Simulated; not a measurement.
# Starting-point dependence of the GW gap of NaFeN (P6_3mc)

One-shot GW is not self-consistent; how far does the start matter for NaFeN (P6_3mc)?

Method: G0W0 on several functionals, plane waves, PAW.

Most raw output is cut from this account.

In doubt: one-shot GW on d or f shells is unsure, so the values of those runs are not to be relied on; masses and optical values from hybrid runs of this build are listed as unsure, which bears on the screening that GW takes from such a start.

## 1. The starting structure

It takes space group P6_3mc (No. 186, hexagonal). The conventional cell has a = 2.979 Å, b = 2.979 Å, c = 9.678 Å, α = 90.00°, β = 90.00°, γ = 120.00°. Nearest to Na lie 4 N at 2.55 to 2.95 Å and 3 Fe at 2.91 Å and 6 Na at 2.98 Å. Nearest to Fe lie 3 N at 1.78 Å. Nearest to N lie 3 Fe at 1.78 Å and 4 Na at 2.55 to 2.95 Å. Farther neighbours and most contacts between anions are not listed.

The cell and positions are those that the Materials Project relaxed with its own functionals (PBE, PBE+U or r2SCAN), kept fixed.

## 2. G0W0 on LDA

G0W0 replaces the xc potential by the self-energy, built once from these orbitals. Only a window of levels is corrected, while the sums run over the empty bands that the input names. This step takes PAW set soft_1 files.

This step: G0W0 on LDA, plane waves, PAW; PAW set soft_1.

Input file input.yaml:

```yaml
crystal:
  lattice:
    - [2.9791986867, 0.0, 0.0]
    - [-1.4895993434, 2.5800617456, 0.0]
    - [0.0, 0.0, 9.67759076]
  atoms:
    - { symbol: Na, position: [0.66666667, 0.33333333, 0.76069016] }
    - { symbol: Na, position: [0.33333333, 0.66666667, 0.26069016] }
    - { symbol: Fe, position: [0.0, 0.0, 0.51816637] }
    - { symbol: Fe, position: [0.0, 0.0, 0.01816637] }
    - { symbol: "N", position: [0.33333333, 0.66666667, 0.56578347] }
    - { symbol: "N", position: [0.66666667, 0.33333333, 0.06578347] }
kpoints:
  mp_grid: { grid: [6, 6, 2] }
hamiltonian:
  xc: lda
  pseudopotentials: { kind: paw, paw: { folder: soft_1 }, xc_functional: pbe }
scf:
  occupations: { method: fixed }
gw:
  n_empty_bands: 168
  ecut_chi: 100
  qp_bands: [v2, c2]
  qp_kpoints: band_edges
  screening: { model: contour_deformation }
```

Command:

```
$ dft run input.yaml --threads 2 --pin off --max-ram 92160MiB --backend cuda --events-out ev --progress --plain --runs-dir out --devices 1 --max-vram 13GiB
```

It took 28 s on 1 × NVIDIA H100 80GB HBM3 (shared by 6 runs) with 2 threads of AMD EPYC 7R13 (Zen 3), shared host; peak memory 1.2 GiB.

This step gave:

```yaml
bands_summed: 198
rpa_eps_infinity_on_this_mesh_eigenvalues: 6.226, 37.54, 37.54
plane_waves_in_the_screening_matrix: 177
q_points_in_the_mesh: 72
g0w0_gap_on_the_mesh: 0.6675 eV
k_of_the_valence_top: 0.1667, 0.1667, 0
k_of_the_conduction_bottom: 0.3333, 0.3333, -0.5
starting_gap_on_the_mesh: 0.2794 eV
z_at_the_valence_top: 0.6352
z_at_the_conduction_bottom: 0.6210
least_direct_g0w0_gap_on_the_computed_points: 0.9610 eV
```

The gap on the mesh goes from 0.28 eV to 0.67 eV, a correction of +0.39 eV. Between the two edge states, bare exchange in place of the xc potential would open the gap by 6.24 eV, and correlation takes back 5.85 eV.

## 3. G0W0 on PBEsol

The same correction from a different start measures what one shot leaves open.

This step: G0W0 on PBEsol, plane waves, PAW; PAW set soft_1.

input.yaml: that of step 2 with these lines changed.

```diff
@@ -15,3 +15,3 @@
 hamiltonian:
-  xc: lda
+  xc: pbesol
   pseudopotentials: { kind: paw, paw: { folder: soft_1 }, xc_functional: pbe }
```

The job ended after 31 s (1 × NVIDIA H100 80GB HBM3 (shared by 6 runs) with 2 threads; peak memory 1.2 GiB; 43 s of CPU time).

This step gave:

```yaml
bands_summed: 198
rpa_eps_infinity_on_this_mesh_eigenvalues: 6.084, 35.29, 35.29
plane_waves_in_the_screening_matrix: 177
q_points_in_the_mesh: 72
g0w0_gap_on_the_mesh: 0.7025 eV
k_of_the_valence_top: 0.1667, 0.1667, 0
k_of_the_conduction_bottom: 0.3333, 0.3333, -0.5
starting_gap_on_the_mesh: 0.3135 eV
z_at_the_valence_top: 0.6371
z_at_the_conduction_bottom: 0.6230
least_direct_g0w0_gap_on_the_computed_points: 0.9983 eV
```

Against the run with 6×6×2 mesh, 168 empty bands, screening to 100 eV, PAW set soft_1 files on LDA, the gap moves by +0.03 eV, while the start moved by +0.03 eV.

## 4. G0W0 on PBE

This step: G0W0 on PBE, plane waves, PAW; PAW set soft_1.

input.yaml: that of step 3 with these lines changed.

```diff
@@ -15,4 +15,4 @@
 hamiltonian:
-  xc: pbesol
-  pseudopotentials: { kind: paw, paw: { folder: soft_1 }, xc_functional: pbe }
+  xc: pbe
+  pseudopotentials: { kind: paw, paw: { folder: soft_1 } }
 scf:
```

Elapsed: 17 s, on 1 × NVIDIA H100 80GB HBM3 (shared by 6 runs) with 2 threads; peak memory 1.2 GiB; 21 s of CPU time.

Numbers from this step:

| Quantity | Value |
| --- | --- |
| bands summed | 198 |
| RPA ε∞ on this mesh (eigenvalues) | 6.041, 33.75, 33.75 |
| plane waves in the screening matrix | 177 |
| G0W0 gap on the mesh | 0.7212 eV |
| k of the valence top | 0.1667, 0.1667, 0 |
| k of the conduction bottom | 0.3333, 0.3333, -0.5 |
| starting gap on the mesh | 0.3366 eV |
| least direct G0W0 gap on the computed points | 1.026 eV |

Against the run with 6×6×2 mesh, 168 empty bands, screening to 100 eV, PAW set soft_1 files on PBEsol, the gap moves by +0.019 eV, while the start moved by +0.02 eV.

## 5. G0W0 on r2SCAN

This step: G0W0 on r2SCAN, plane waves, PAW; PAW set soft_1.

input.yaml: that of step 4 with these lines changed.

```diff
@@ -15,3 +15,3 @@
 hamiltonian:
-  xc: pbe
+  xc: r2scan
   pseudopotentials: { kind: paw, paw: { folder: soft_1 } }
```

The job ended after 26 s (1 × NVIDIA H100 80GB HBM3 (shared by 6 runs) with 2 threads; peak memory 1.3 GiB).

Numbers from this step:

```
bands summed                                 : 198
RPA ε∞ on this mesh (eigenvalues)            : 5.276, 26.60, 26.60
plane waves in the screening matrix          : 177
G0W0 gap on the mesh                         : 0.7761 eV
k of the valence top                         : 0.1667, 0.1667, 0
k of the conduction bottom                   : 0.3333, 0.3333, -0.5
starting gap on the mesh                     : 0.5405 eV
least direct G0W0 gap on the computed points : 1.127 eV
```

Against the run with 6×6×2 mesh, 168 empty bands, screening to 100 eV, PAW set soft_1 files on PBE, the gap moves by +0.05 eV, while the start moved by +0.20 eV.

## 6. G0W0 on HSE06

This step: G0W0 on HSE06, plane waves, PAW; PAW set soft_1.

input.yaml: that of step 5 with these lines changed.

```diff
@@ -15,3 +15,3 @@
 hamiltonian:
-  xc: r2scan
+  xc: hse06
   pseudopotentials: { kind: paw, paw: { folder: soft_1 } }
```

Elapsed: 47 s, on 1 × NVIDIA H100 80GB HBM3 (shared by 6 runs) with 2 threads; peak memory 1.6 GiB; 58 s of CPU time.

Numbers from this step:

```
bands summed                                 : 198
RPA ε∞ on this mesh (eigenvalues)            : 4.780, 19.75, 19.75
plane waves in the screening matrix          : 177
G0W0 gap on the mesh                         : 1.054 eV
k of the valence top                         : 0.1667, 0.1667, 0
k of the conduction bottom                   : 0, -0.5, 0
starting gap on the mesh                     : 1.189 eV
least direct G0W0 gap on the computed points : 1.673 eV
```

Against the run with 6×6×2 mesh, 168 empty bands, screening to 100 eV, PAW set soft_1 files on r2SCAN, the gap moves by +0.28 eV, while the start moved by +0.65 eV.

## 7. G0W0 on PBE0

This step: G0W0 on PBE0, plane waves, PAW; PAW set soft_1.

input.yaml: that of step 6 with these lines changed.

```diff
@@ -15,3 +15,3 @@
 hamiltonian:
-  xc: hse06
+  xc: pbe0
   pseudopotentials: { kind: paw, paw: { folder: soft_1 } }
```

Elapsed: 46 s, on 1 × NVIDIA H100 80GB HBM3 (shared by 6 runs) with 2 threads; peak memory 1.6 GiB; 55 s of CPU time.

Numbers from this step:

| Property | Result |
| --- | --- |
| bands summed | 198 |
| RPA ε∞ on this mesh (eigenvalues) | 4.260, 15.42, 15.42 |
| plane waves in the screening matrix | 177 |
| G0W0 gap on the mesh | 1.215 eV |
| k of the valence top | 0.1667, 0.1667, 0 |
| k of the conduction bottom | 0, -0.5, 0 |
| starting gap on the mesh | 1.856 eV |
| least direct G0W0 gap on the computed points | 1.820 eV |

Against the run with 6×6×2 mesh, 168 empty bands, screening to 100 eV, PAW set soft_1 files on HSE06, the gap moves by +0.16 eV, while the start moved by +0.67 eV.

## 8. G0W0 on Hartree-Fock

This step: G0W0 on Hartree-Fock, plane waves, PAW; PAW set soft_1.

input.yaml: that of step 7 with these lines changed.

```diff
@@ -15,3 +15,3 @@
 hamiltonian:
-  xc: pbe0
+  xc: hf
   pseudopotentials: { kind: paw, paw: { folder: soft_1 } }
```

It took 65 s on 1 × NVIDIA H100 80GB HBM3 (shared by 6 runs) with 2 threads; peak memory 1.7 GiB.

This step gave:

- bands summed: 198
- RPA ε∞ on this mesh (eigenvalues): 2.510, 2.665, 2.665
- plane waves in the screening matrix: 177
- G0W0 gap on the mesh: 2.461 eV
- k of the valence top: 0.3333, 0.3333, -0.5
- k of the conduction bottom: 0.3333, 0.3333, -0.5
- starting gap on the mesh: 7.643 eV
- least direct G0W0 gap on the computed points: 2.461 eV

Against the run with 6×6×2 mesh, 168 empty bands, screening to 100 eV, PAW set soft_1 files on PBE0, the gap moves by +1.25 eV, while the start moved by +5.79 eV.

## 9. The starts together

All on the 6×6×2 mesh with 168 empty bands and screening to 100 eV. Times are wall times on 1 × NVIDIA H100 80GB HBM3 (shared by 6 runs) with 2 threads of AMD EPYC 7R13 (Zen 3), shared host, good to a factor of about two.

| start | starting gap (eV) | shift (eV) | G0W0 gap (eV) | RPA ε∞ (harmonic mean) | Z (valence, conduction) | time |
| --- | --- | --- | --- | --- | --- | --- |
| LDA | 0.28 | +0.39 | 0.67 | 14.03 | 0.64, 0.62 | 28 s |
| PBEsol | 0.31 | +0.39 | 0.70 | 13.57 | 0.64, 0.62 | 31 s |
| PBE | 0.34 | +0.38 | 0.72 | 13.35 | 0.64, 0.62 | 17 s |
| r2SCAN | 0.54 | +0.24 | 0.78 | 11.33 | 0.65, 0.63 | 26 s |
| HSE06 | 1.19 | −0.14 | 1.05 | 9.66 | 0.68, 0.69 | 47 s |
| PBE0 | 1.86 | −0.64 | 1.21 | 8.23 | 0.71, 0.72 | 46 s |
| Hartree-Fock | 7.64 | −5.18 | 2.46 | 2.61 | 0.86, 0.87 | 65 s |

How the two edges are built up, in eV (the quasiparticle level is the starting level plus Σx plus Σc less Vxc):

| run | edge | start | Σx | Σc | Vxc | Z | QP |
| --- | --- | --- | --- | --- | --- | --- | --- |
| LDA | valence top | 9.56 | -27.37 | 2.23 | -25.90 | 0.64 | 10.32 |
| LDA | conduction bottom | 9.84 | -24.94 | -3.62 | -29.71 | 0.62 | 10.99 |
| PBEsol | valence top | 9.78 | -27.40 | 2.34 | -25.65 | 0.64 | 10.38 |
| PBEsol | conduction bottom | 10.10 | -24.87 | -3.56 | -29.41 | 0.62 | 11.08 |
| PBE | valence top | 9.92 | -27.52 | 2.39 | -25.70 | 0.64 | 10.50 |
| PBE | conduction bottom | 10.26 | -24.84 | -3.57 | -29.37 | 0.62 | 11.22 |
| r2SCAN | valence top | 9.81 | -27.88 | 2.53 | -26.04 | 0.65 | 10.50 |
| r2SCAN | conduction bottom | 10.35 | -24.43 | -3.76 | -29.11 | 0.63 | 11.28 |

## 10. Outcome

```yaml
g0w0_lda: 0.67 eV (start 0.28 eV)
g0w0_pbesol: 0.70 eV (start 0.31 eV)
g0w0_pbe: 0.72 eV (start 0.34 eV)
g0w0_r2scan: 0.78 eV (start 0.54 eV)
g0w0_hse06: 1.05 eV (start 1.19 eV)
g0w0_pbe0: 1.21 eV (start 1.86 eV)
g0w0_hartree_fock: 2.46 eV (start 7.64 eV)
known_limits: not at the basis limit; mesh may overstate the screening; no spin polarisation; d states lean on the start; coarse k mesh
```

**Reading.** The starting gaps span 7.36 eV and the G0W0 gaps 1.79 eV. Between LDA and Hartree-Fock, 1.79 eV of the 7.36 eV survives, 24 %. On HSE06, PBE0 and Hartree-Fock the correction is negative: that start lies above its own G0W0 value. The smallest correction, −0.14 eV, is on HSE06, the start nearest to reproducing itself. Bands and cutoff are finite, so the gap is not at the basis limit. The miss can reach some tenths of an eV and take either sign; the mesh is an error of its own. The 6×6×2 mesh is coarse for this cell (its supercell is 18 Å along the shortest edge). The RPA ε∞ on it, from the LDA start, is 6.23 and 37.54; such meshes misread the long-range screening, most where the gap is narrow. The program warns that the mesh is coarse for exact exchange, which bears on the hybrid start's gap. For the LDA and PBEsol start: The RPA ε∞ on this mesh reaches over 25; with a narrow direct gap a coarse mesh can overstate it, and the correction is then too small. The runs have no spin polarisation. For a closed low-spin shell that is the natural state; where a d or f shell is open it is a constraint, and the gap is then not the crystal's own. With d states at the gap, one-shot GW leans hard on its start.

[Paths, hosts, dates, memory and timing lines, banners, echoed tables and standing remarks are left out of the program output.]

[Logs are printed without paths, hosts, clocks, repeated set-up lines and the standing remarks that a program may print on its own settings, such as how far it seeks lower states.]

[Runs of the session that timed out or met a known fault of the program may be left out.]

[Cells called generated may have been cut or substituted from an entry of the Crystallography Open Database or the Materials Project.]

[Hosts, paths, dates, database ids (printed as entryN), source tags and the programs' standing remarks are cut or masked in the printed files.]
